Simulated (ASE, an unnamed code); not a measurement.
# LiCN (Pnma) (72 atoms): support functions against a reference

Wanted: errors and times of a linear-scaling basis for LiCN (Pnma) (72 atoms). A setting counts as converged where the r.m.s. difference of forces stays under 1 % of the r.m.s. force.

Program: the unnamed code. Level of theory: Kohn-Sham DFT, PBE, PAW (set soft_2), plane waves. Results are calculated unless marked as measured.

### Step 1. Starting point

The cell holds 72 atoms: 24 Li, 24 C and 24 N. Cell: a = 8.730 Å, b = 11.190 Å, c = 13.040 Å, α = 90.0°, β = 90.0°, γ = 90.0°. It derives from LiCN (Pnma), repeated 1×3×2. LiCN, space group Pnma, structure from the Crystallography Open Database, 1 x 3 x 2 conventional cells; every coordinate displaced by a Gaussian of 0.06 Å.

Coordinates:

```xyz
72
Lattice="8.7300 0.0000 0.0000 0.0000 11.1900 0.0000 0.0000 0.0000 13.0400" Properties=species:S:1:pos:R:3 pbc="T T T"
Li    3.2834    0.9985    3.0830
Li    1.1320    2.7947    6.2726
Li    5.6411    2.7362    3.4577
Li    7.6047    0.9414    0.2415
C     1.6928    1.0513    1.6698
C     2.7346    2.9044    4.9351
C     7.1919    2.7386    4.7965
C     5.9794    0.9647    1.4829
N     0.7602    0.9823    1.0102
N     3.4927    2.7620    4.1733
N     7.9314    2.7664    5.5430
N     5.1413    0.8986    2.4069
Li    3.2036    0.8770    9.5772
Li    1.1298    2.7659   12.8486
Li    5.4720    2.9024    9.9729
Li    7.5950    0.9303    6.7200
C     1.6325    0.8542    8.1966
C     2.6500    2.7236   11.3838
C     7.1027    2.7562   11.3580
C     5.9974    0.9635    8.0055
N     0.7450    0.8822    7.4960
N     3.5201    2.6925   10.8249
N     7.9078    2.7090   12.1910
N     5.2009    0.8320    8.9271
Li    3.2350    4.6926    2.9562
Li    1.0806    6.5276    6.3386
Li    5.4937    6.5447    3.4187
Li    7.6334    4.6706    0.1901
C     1.6689    4.5528    1.7234
C     2.6780    6.5677    4.9942
C     6.9761    6.4635    4.8771
C     6.0186    4.6997    1.4870
N     0.8145    4.6445    0.9733
N     3.4945    6.5309    4.2064
N     7.9505    6.5742    5.5736
N     5.2249    4.6405    2.4378
Li    3.3961    4.6057    9.6556
Li    1.1146    6.4787   12.7619
Li    5.4391    6.3762   10.0039
Li    7.6708    4.4997    6.6737
C     1.7442    4.6067    8.2328
C     2.6720    6.5308   11.4405
C     7.0455    6.5948   11.3079
C     6.0052    4.6130    8.2246
N     0.9084    4.6266    7.4614
N     3.4227    6.5623   10.6140
N     7.7852    6.4971   12.2004
N     5.1971    4.6999    8.8572
Li    3.3315    8.4015    3.0699
Li    1.1208   10.2214    6.3596
Li    5.4465   10.2786    3.4256
Li    7.6584    8.4015    0.1440
C     1.6354    8.3169    1.7277
C     2.7598   10.2857    4.8775
C     7.0628   10.3633    4.8526
C     6.1236    8.4452    1.5851
N     0.8330    8.3918    0.9583
N     3.7527   10.3641    4.2437
N     7.9611   10.2815    5.5976
N     5.2103    8.4203    2.3705
Li    3.2708    8.2725    9.6088
Li    1.1347   10.2679   12.8947
Li    5.5318   10.2882   10.0490
Li    7.7241    8.3969    6.6760
C     1.6708    8.4093    8.2908
C     2.7362   10.2949   11.2936
C     7.1290   10.2861   11.3259
C     6.0924    8.4502    8.1315
N     0.8403    8.4433    7.4438
N     3.5092   10.3543   10.6967
N     7.9620   10.3277   12.1552
N     5.2147    8.3784    8.9308
```

### Step 2. Plane-wave single point

This run is the reference for what follows, at a cutoff of 420 eV.

The input, input.yaml:

```yaml
crystal:
  lattice:
    - [8.73, 0.0, 0.0]
    - [0.0, 11.19, 0.0]
    - [0.0, 0.0, 13.04]
  atoms:
    - { symbol: Li, position: [0.3761, 0.08923, 0.23643] }
    - { symbol: Li, position: [0.12967, 0.24975, 0.48103] }
    - { symbol: Li, position: [0.64617, 0.24452, 0.26516] }
    - { symbol: Li, position: [0.8711, 0.08413, 0.01852] }
    [... 62 atom lines left out ...]
    - { symbol: C, position: [0.81661, 0.91922, 0.86855] }
    - { symbol: C, position: [0.69787, 0.75516, 0.62358] }
    - { symbol: "N", position: [0.09626, 0.75454, 0.57084] }
    - { symbol: "N", position: [0.40197, 0.92532, 0.8203] }
    - { symbol: "N", position: [0.91203, 0.92294, 0.93215] }
    - { symbol: "N", position: [0.59733, 0.74874, 0.68488] }
kpoints:
  mp_grid: { grid: [2, 1, 1] }
hamiltonian:
  xc: pbe
scf:
  occupations: { method: fermi_dirac, width: 0.025 }
output:
  forces: true
  stress: true
  populations: true
  dos:
    method: { smearing: { sigma: 0.08 } }
    de: 0.1
    projected: { site_lists: { C: [C], Li: [Li], "N": ["N"] } }
  eigenvalues: true
  write_density: true
  write_potential: true
  volumetric_format: npy
  elf: true
```

Started as:

```
$ dft run input.yaml --threads 4 --pin off --max-ram 8192MiB --backend cpu --events-out ev --progress --plain --runs-dir out
```

Numbers of over 12 decimals in the logs are rounded to 6 here.

Output:

```text
Engine: dft, aarch64-unknown-linux-gnu
Pseudopotentials: kind: paw
Pseudopotential: Li, paw, valence charge 3, recommended cutoff 420 eV (normal), Li.paw
Pseudopotential: C, paw, valence charge 4, recommended cutoff 420 eV (normal), C.paw
Pseudopotential: N, paw, valence charge 5, recommended cutoff 420 eV (normal), N.paw
[... 5 lines on functional and potentials left out ...]
Crystal: 72 atoms, lattice volume = 1273.861 Å³
Basis set: ecut = 420 eV, 24915 PW (Γ), exchange–correlation on 120×150×180 points (8 copies of the dense FFT grid, shifted against one another)
Bands: 216, of which v1, the nominal top of the filled ones, is band 144 counted from 1 (143 counted from 0)
Symmetry: 1 space group operations
Space group: P1 (ITA 1), of the structure as read, at distance tolerance 1.1e-4 Å
k-points: 2
[... 7 lines on functional and potentials left out ...]
Initial density: superposition of atomic densities (neutral atoms: chi_scale 0, normalization atom), corrected by the library's trained network
Initial wavefunctions: pseudopotential atomic-orbital guess
Functional: x = pbe(κ = 0.804, μ = 0.219515), c = pbe(β = 0.066725)
SCF iter   1: F=—  HF=-20159.912001 eV  |F-HF|=—  |Δ(HF+E_count)|=         —  Δρ=2.12e-3  dr2=9.03e-2  ethr=1.77e-3  ⟨swp⟩=6.0  Hψ=1815  notcnv=0  defer=48
preconditioner: auto → Resta (q_TF=auto, 2.129 Å⁻¹)  ε∞=2.7  [insulator: Δε(μ)=5.467 eV  Ē_g=12.396 eV  σ=0.025 eV  W_gap=1.00  n_scr=206 (ndim 8)  ℏωp=16.1 eV  f_vac=0.220  D(μ)=0.00/eV (n_scr^D=0)  ε∞_Penn≈2.7]
SCF iter   2: F=—  HF=-20160.001229 eV  |F-HF|=—  |Δ(HF+E_count)|=   8.92e-2  Δρ=1.06e-3  dr2=2.25e-2  ethr=3.14e-5  ⟨swp⟩=2.0  Hψ=748  notcnv=0  defer=134
SCF iter   3: F=—  HF=-20160.027755 eV  |F-HF|=—  |Δ(HF+E_count)|=   2.65e-2  Δρ=6.77e-4  dr2=9.99e-3  ethr=7.80e-6  ⟨swp⟩=2.5  Hψ=549  notcnv=0  defer=134
SCF iter   4: F=—  HF=-20160.029841 eV  |F-HF|=—  |Δ(HF+E_count)|=   2.09e-3  Δρ=3.03e-4  dr2=1.96e-3  ethr=3.47e-6  ⟨swp⟩=2.5  Hψ=510  notcnv=0  defer=134
SCF iter   5: F=—  HF=-20160.029553 eV  |F-HF|=—  |Δ(HF+E_count)|=   2.89e-4  Δρ=1.74e-4  dr2=5.10e-4  ethr=6.79e-7  ⟨swp⟩=2.0  Hψ=536  notcnv=0  defer=134
SCF iter   6: F=—  HF=-20160.029574 eV  |F-HF|=—  |Δ(HF+E_count)|=   2.15e-5  Δρ=5.69e-5  dr2=4.96e-5  ethr=1.77e-7  ⟨swp⟩=2.0  Hψ=538  notcnv=0  defer=134
SCF iter   7: F=—  HF=-20160.028945 eV  |F-HF|=—  |Δ(HF+E_count)|=   6.29e-4  Δρ=3.61e-5  dr2=2.04e-5  ethr=1.72e-8  ⟨swp⟩=2.0  Hψ=670  notcnv=0  defer=134
SCF iter   8: F=—  HF=-20160.028947 eV  |F-HF|=—  |Δ(HF+E_count)|=   2.04e-6  Δρ=8.30e-6  dr2=1.06e-6  ethr=7.09e-9  ⟨swp⟩=2.0  Hψ=536  notcnv=0  defer=134
SCF iter   9: F=—  HF=-20160.028948 eV  |F-HF|=—  |Δ(HF+E_count)|=   1.22e-6  Δρ=6.50e-6  dr2=6.48e-7  ethr=3.68e-10  ⟨swp⟩=2.0  Hψ=536  notcnv=0  defer=134
SCF iter  10: F=-20160.028948 eV  HF=-20160.028948 eV  |F-HF|=2.66e-8  |Δ(HF+E_count)|=   2.40e-8  Δρ=1.60e-6  dr2=3.97e-8  ethr=3.47e-11  ⟨swp⟩=17.0  Hψ=3654  notcnv=0
SCF 1 converged in 10 iterations: F = -20160.028948 eV  dr2 = 3.97e-8
  greatest PAW one-centre occupation: 1.000 electrons in one spin orbital (limit 2), on the Li atom at site 50 (counted from 0), in its partial waves of l = 0
SCF converged after 10 iterations
Free energy (F): -20160.028948 eV
Harris-Foulkes:  -20160.028948 eV  (|F-HF|=2.66e-8)
Internal energy: -20160.028948 eV  (E = F + TS)
E sigma→0 (E₀):  -20160.028948 eV
Fermi energy:    0.324008 eV
--- Per-component energies (eV) ---
  E_band       = -3845.345626
  E_kinetic    = 5710.171271
  E_local      = -18789.664854  (includes V_loc(G=0)·N_el)
  E_nonlocal   = 1057.813258
  E_hartree    = 6313.642405
  E_xc         = -2799.917271
  E_vxc        = -3512.528043  (∫ρ·V_xc dr)
  E_paw        = -5953.770974  (= ΣΔE_a)
  E_vpaw       = -938.423652  (= ΣTr[D̂ρ^β])
  E_aug_tail   = 0.002888  (compensation charges beyond the density's cutoff)
  E_ewald      = -5698.305672
  E_smearing   = -0.000000  (= −TS)
  E_closure    = -0.000000  (closes the sum)
  Σ components = -20160.028948   (vs F -20160.028948, Δ=0.00e0)
--- Forces (eV/Å), atoms counted from 1 ---
  atom   1  Li    -0.09247327     0.02081776     0.05803421
  atom   2  Li     0.04662671     0.00445139     0.14710937
  atom   3  Li    -0.50803586     0.04136499    -0.09282061
  atom   4  Li     0.28491406    -0.03610841    -0.19031496
  atom   5  C      2.90206555     0.04416351     2.17715645
  atom   6  C     -9.00141120     1.47143993     8.91855353
  atom   7  C    -13.64281373    -0.49588792   -13.68006636
  atom   8  C     -4.19249363    -0.40517745     4.78457154
  atom   9  N     -2.78297319    -0.28800023    -2.06710074
  atom  10  N      9.14101207    -1.45773587    -8.91808178
  atom  11  N     13.74893139     0.53596357    13.78553552
  atom  12  N      4.35332509     0.54031799    -4.93993930
  atom  13  Li     0.24104579    -0.00824424    -0.02549840
  atom  14  Li    -0.09686191    -0.04881942    -0.01643885
[...]
atom  71  N     -0.09926159    -0.17019245    -0.14727594
  atom  72  N      0.94967219     0.04560282    -0.87160666
  max |Σ_I F_I| component: 3.36e-5 eV/Å
--- Stress (GPa, compression-positive) ---
       10.929236      -0.418147      -2.315898
       -0.418146       0.266222       0.154480
       -2.315898       0.154480       7.230615
  P = ⅓ Tr σ = 6.1420 GPa (61.420 kbar)
--- Band table (eV) ---
  k-point 0: bands = ["-45.1467", "-45.1431", "-45.0804", "-45.0693", [... 200 levels ...], "7.2423", "7.4412", "7.6539", "7.6916", "7.7371", "7.7699", "7.8093", "7.8505", "7.8837", "7.9373", "8.0069", "8.0304"]
  k-point 1: bands = ["-45.1467", "-45.1431", "-45.0804", "-45.0693", [... 200 levels ...], "7.2791", "7.3242", "7.3935", "7.4165", "7.7436", "7.7988", "7.8773", "7.9481", "8.1367", "8.2310", "8.2654", "8.3507"]
--- Löwdin populations: 72 sites ---
  site symbol       q [e]
     0     Li      2.3216
     1     Li      2.3227
     2     Li      2.3125
[...]
71      N      5.4329
  spilling = 0.010082 (of n_electrons = 288.000000)
```

It took 28 s on 4 threads of Arm Neoverse V1, shared host; peak memory 2.9 GiB; 1.8 min of CPU time.

Numbers from this run:

| Quantity | Value |
| --- | --- |
| free energy | -20160.0289 eV |
| free energy per atom | -280.0004 eV/atom |
| SCF cycles | 10 |
| pressure | 6.142 GPa |
| r.m.s. force component | 5.815 eV/Å |
| longest force | 40.33 eV/Å |
| Fermi energy | 0.324 eV |
| gap (highest filled to lowest empty level) | 5.184 eV |
| spilling of the projection | 0.01008 |

The r.m.s. force component of 5.8 eV/Å sets the scale for the differences below.

### Step 3. Support functions low

With localised support functions most steps grow linearly with size, though the diagonalisation grows faster unless the density matrix is cut; this run measures error and cost at this size. The level low gives here a grid of 48×54×72 points and a radius of 3.90 Å.

This step: Kohn-Sham DFT, PBE, PAW (set soft_2), localised support functions (low) (unnamed code).

input.yaml, the sections that differ from step 2:

```yaml
scf:
  occupations: { method: fermi_dirac, width: 0.025 }
  eigensolver: { kind: { support_functions: { accuracy: low } } }
  max_iter: 150
output:
  forces: true
  eigenvalues: true
# crystal, kpoints, hamiltonian: as in step 2
```

Output:

```text
Warning: scf.eigensolver.kind.support_functions: disabling space-group detection — the functions' gradient is summed over unrotated k-points, so no spatial operation reduces the k-mesh or symmetrises the density; time reversal is kept, so that k and −k are solved as one point where they differ and the mesh holds both, and exact exchange and, on two spinor components, a DFT+U term hold to it where the run has them: [...]
settings of this run that can trade accuracy for cost: scf.eigensolver.kind.support_functions; scf.eigensolver.kind.support_functions.accuracy: low [...]
[...]
Crystal: 72 atoms, lattice volume = 1273.861 Å³
Basis set: ecut = 420 eV, 24915 PW (Γ), exchange–correlation on 128×150×192 points (8 copies of the dense FFT grid, shifted against one another)
Bands: 173, of which v1, the nominal top of the filled ones, is band 144 counted from 1 (143 counted from 0)
Symmetry: 1 space group operations
k-points: 2
[...]
Eigensolver: Support functions (low, 48×54×72 points, laid for a spacing of at most 0.212739 Å, radius 3.902501 Å, 14 sites without an atom, 2 species' potentials softened for the grid, 3 wholly corrected for its errors in the mean over positions, 3 with the egg-box correction, energy correction by exact trace)
[...]
SCF iter   1: F=—  HF=-20166.708733 eV  |F-HF|=—  |Δ(HF+E_count)|=         —  Δρ=7.78e-2  dr2=7.21e1  ethr=1.00e-1
[...]
SCF iter  12: F=—  HF=-20160.276708 eV  |F-HF|=—  |Δ(HF+E_count)|=   2.80e-4  Δρ=2.15e-5  dr2=1.68e-5  ethr=2.06e-8  κ⁻¹=4.9e-5(r=7)
SCF iter  13: F=-20160.276904 eV  HF=-20160.276908 eV  |F-HF|=4.48e-6  |Δ(HF+E_count)|=   2.01e-4  Δρ=1.36e-5  dr2=7.72e-6  ethr=5.83e-9
SCF 1 converged in 13 iterations: F = -20160.279309 eV  dr2 = 7.72e-6
[...]
SCF converged after 13 iterations
Stability not checked: this state was not tested for a lower state beside it, because the mixer in use, unlike msr1, does not test its closes by its own steps (another_mixer; see scf.mixing.algorithm and scf.lower_state_search)
Free energy (F): -20160.279309 eV
[...]
Internal energy: -20160.279309 eV  (E = F + TS)
E sigma→0 (E₀):  -20160.279309 eV
Fermi energy:    0.323711 eV
[...]
Σ components = -20160.279309   (vs F -20160.279309, Δ=0.00e0)
--- Forces (eV/Å), atoms counted from 1 ---
  atom   1  Li    -0.09224387     0.02093035     0.05821067
  atom   2  Li     0.04656397     0.00483489     0.14685189
  atom   3  Li    -0.50754028     0.04125748    -0.09306202
  atom   4  Li     0.28502099    -0.03599396    -0.19067891
[...]
atom  72  N      0.95884191     0.04651234    -0.88025357
  max |Σ_I F_I| component: 2.23e-3 eV/Å
--- Band table (eV) ---
[...]
```

Run time: 2.2 min. Hardware: 4 threads; peak memory 2.9 GiB; 8.3 min of CPU time.

The program notes that the band table was not solved further than the SCF left it and it switched symmetry off.

Keys that differ from the reference: support_functions.accuracy = "low" and scf.max_iter = 150.

Forces differ from the reference by 13 meV/Å r.m.s., 0.23 % of their size, well within a tolerance of 1 %; the energy by -3.5 meV/atom. It took 2.2 min and 13 cycles; the reference's time can't be set against it, since the two runs asked for unlike analyses.

### Step 4. Support functions medium

The level medium is asked for. Here it resolves to the same grid and radius as in the run with support functions low, so the basis is not new.

This step: Kohn-Sham DFT, PBE, PAW (set soft_2), localised support functions (medium) (unnamed code).

input.yaml, the sections that differ from step 3:

```yaml
scf:
  occupations: { method: fermi_dirac, width: 0.025 }
  eigensolver: { kind: { support_functions: { accuracy: medium } } }
  max_iter: 150
# crystal, kpoints, hamiltonian, output: as in step 3
```

Output:

```text
[...]
Crystal: 72 atoms, lattice volume = 1273.861 Å³
Basis set: ecut = 420 eV, 24915 PW (Γ), exchange–correlation on 128×150×192 points (8 copies of the dense FFT grid, shifted against one another)
Bands: 173, of which v1, the nominal top of the filled ones, is band 144 counted from 1 (143 counted from 0)
Symmetry: 1 space group operations
k-points: 2
[...]
Eigensolver: Support functions (medium, 48×54×72 points, laid for a spacing of at most 0.212739 Å, radius 3.902501 Å, 14 sites without an atom, 2 species' potentials softened for the grid, 3 wholly corrected for its errors in the mean over positions, 3 with the egg-box correction, energy correction by exact trace)
[...]
SCF iter   1: F=—  HF=-20166.708814 eV  |F-HF|=—  |Δ(HF+E_count)|=         —  Δρ=7.78e-2  dr2=7.21e1  ethr=1.00e-1
[...]
SCF iter  14: F=—  HF=-20160.277185 eV  |F-HF|=—  |Δ(HF+E_count)|=   1.56e-4  Δρ=9.42e-6  dr2=3.77e-6  ethr=2.69e-9  κ⁻¹=1.7e-4(r=7)
SCF iter  15: F=-20160.277184 eV  HF=-20160.277184 eV  |F-HF|=1.24e-7  |Δ(HF+E_count)|=   9.97e-7  Δρ=4.35e-6  dr2=9.60e-7  ethr=1.31e-9
SCF 1 converged in 15 iterations: F = -20160.279312 eV  dr2 = 9.60e-7
[...]
SCF converged after 15 iterations
[...]
Free energy (F): -20160.279312 eV
[...]
Internal energy: -20160.279312 eV  (E = F + TS)
E sigma→0 (E₀):  -20160.279312 eV
Fermi energy:    0.323718 eV
[...]
Σ components = -20160.279312   (vs F -20160.279312, Δ=0.00e0)
--- Forces (eV/Å), atoms counted from 1 ---
  atom   1  Li    -0.09227937     0.02103806     0.05834743
  atom   2  Li     0.04644347     0.00473120     0.14704495
  atom   3  Li    -0.50765962     0.04126484    -0.09294313
  atom   4  Li     0.28503922    -0.03598316    -0.19058584
[...]
atom  72  N      0.95890369     0.04647880    -0.88028805
  max |Σ_I F_I| component: 1.22e-3 eV/Å
--- Band table (eV) ---
[...]
```

Elapsed: 2.4 min, on 4 threads; peak memory 2.9 GiB; 9.1 min of CPU time.

Keys that differ from the reference: support_functions.accuracy = "medium" and scf.max_iter = 150.

Forces differ from the reference by 13 meV/Å r.m.s., 0.23 % of their size, well within a tolerance of 1 %; the energy by -3.5 meV/atom. It took 2.4 min and 15 cycles; the reference's time can't be set against it, since the two runs asked for unlike analyses.

### Step 5. Support functions high

With localised support functions most steps grow linearly with size, though the diagonalisation grows faster unless the density matrix is cut; this run measures error and cost at this size. The level high gives here a grid of 54×72×90 points and a radius of 4.67 Å.

This step: Kohn-Sham DFT, PBE, PAW (set soft_2), localised support functions (high) (unnamed code).

input.yaml, the sections that differ from step 4:

```yaml
scf:
  occupations: { method: fermi_dirac, width: 0.025 }
  eigensolver: { kind: { support_functions: { accuracy: high } } }
  max_iter: 150
# crystal, kpoints, hamiltonian, output: as in step 4
```

Output:

```text
[...]
Crystal: 72 atoms, lattice volume = 1273.861 Å³
Basis set: ecut = 420 eV, 24915 PW (Γ), exchange–correlation on 144×180×240 points (8 copies of the dense FFT grid, shifted against one another)
Bands: 173, of which v1, the nominal top of the filled ones, is band 144 counted from 1 (143 counted from 0)
Symmetry: 1 space group operations
k-points: 2
[...]
Eigensolver: Support functions (high, 54×72×90 points, laid for a spacing of at most 0.171373 Å, radius 4.670580 Å, 2 species' potentials softened for the grid, 3 wholly corrected for its errors in the mean over positions, 3 with the egg-box correction, energy correction by exact trace)
[...]
SCF iter   1: F=—  HF=-20166.589684 eV  |F-HF|=—  |Δ(HF+E_count)|=         —  Δρ=7.73e-2  dr2=7.07e1  ethr=1.00e-1
[...]
SCF iter  18: F=—  HF=-20160.274892 eV  |F-HF|=—  |Δ(HF+E_count)|=   2.47e-5  Δρ=7.63e-7  dr2=1.14e-8  ethr=1.28e-11  κ⁻¹=2.3e-4(r=7)
SCF iter  19: F=-20160.274914 eV  HF=-20160.274914 eV  |F-HF|=3.57e-10  |Δ(HF+E_count)|=   2.20e-5  Δρ=3.31e-7  dr2=3.84e-9  ethr=3.96e-12
SCF 1 converged in 19 iterations: F = -20160.275378 eV  dr2 = 3.84e-9
[...]
SCF converged after 19 iterations
[...]
Free energy (F): -20160.275378 eV
[...]
Internal energy: -20160.275378 eV  (E = F + TS)
E sigma→0 (E₀):  -20160.275378 eV
Fermi energy:    0.323712 eV
[...]
Σ components = -20160.275378   (vs F -20160.275378, Δ=0.00e0)
--- Forces (eV/Å), atoms counted from 1 ---
  atom   1  Li    -0.09235987     0.02102620     0.05835541
  atom   2  Li     0.04643516     0.00464473     0.14701869
  atom   3  Li    -0.50763895     0.04122984    -0.09292328
  atom   4  Li     0.28502784    -0.03598613    -0.19052528
[...]
atom  72  N      0.95801409     0.04631815    -0.87938381
  max |Σ_I F_I| component: 1.74e-4 eV/Å
--- Band table (eV) ---
[...]
```

Run time: 7.4 min. Hardware: 4 threads; peak memory 5.4 GiB; 29 min of CPU time.

Keys that differ from the reference: support_functions.accuracy = "high" and scf.max_iter = 150.

Forces differ from the reference by 14 meV/Å r.m.s., 0.25 % of their size, well within a tolerance of 1 %; the energy by -3.4 meV/atom. It took 7.4 min and 19 cycles; the reference's time can't be set against it, since the two runs asked for unlike analyses.

(Continued in part 2 of 2.)

[Logs are printed without paths, hosts, clocks, repeated set-up lines and the standing remarks that a program may print on its own settings, such as how far it seeks lower states.]

[Hosts, paths, dates, database ids (printed as entryN), source tags and the programs' standing remarks are cut or masked in the printed files.]
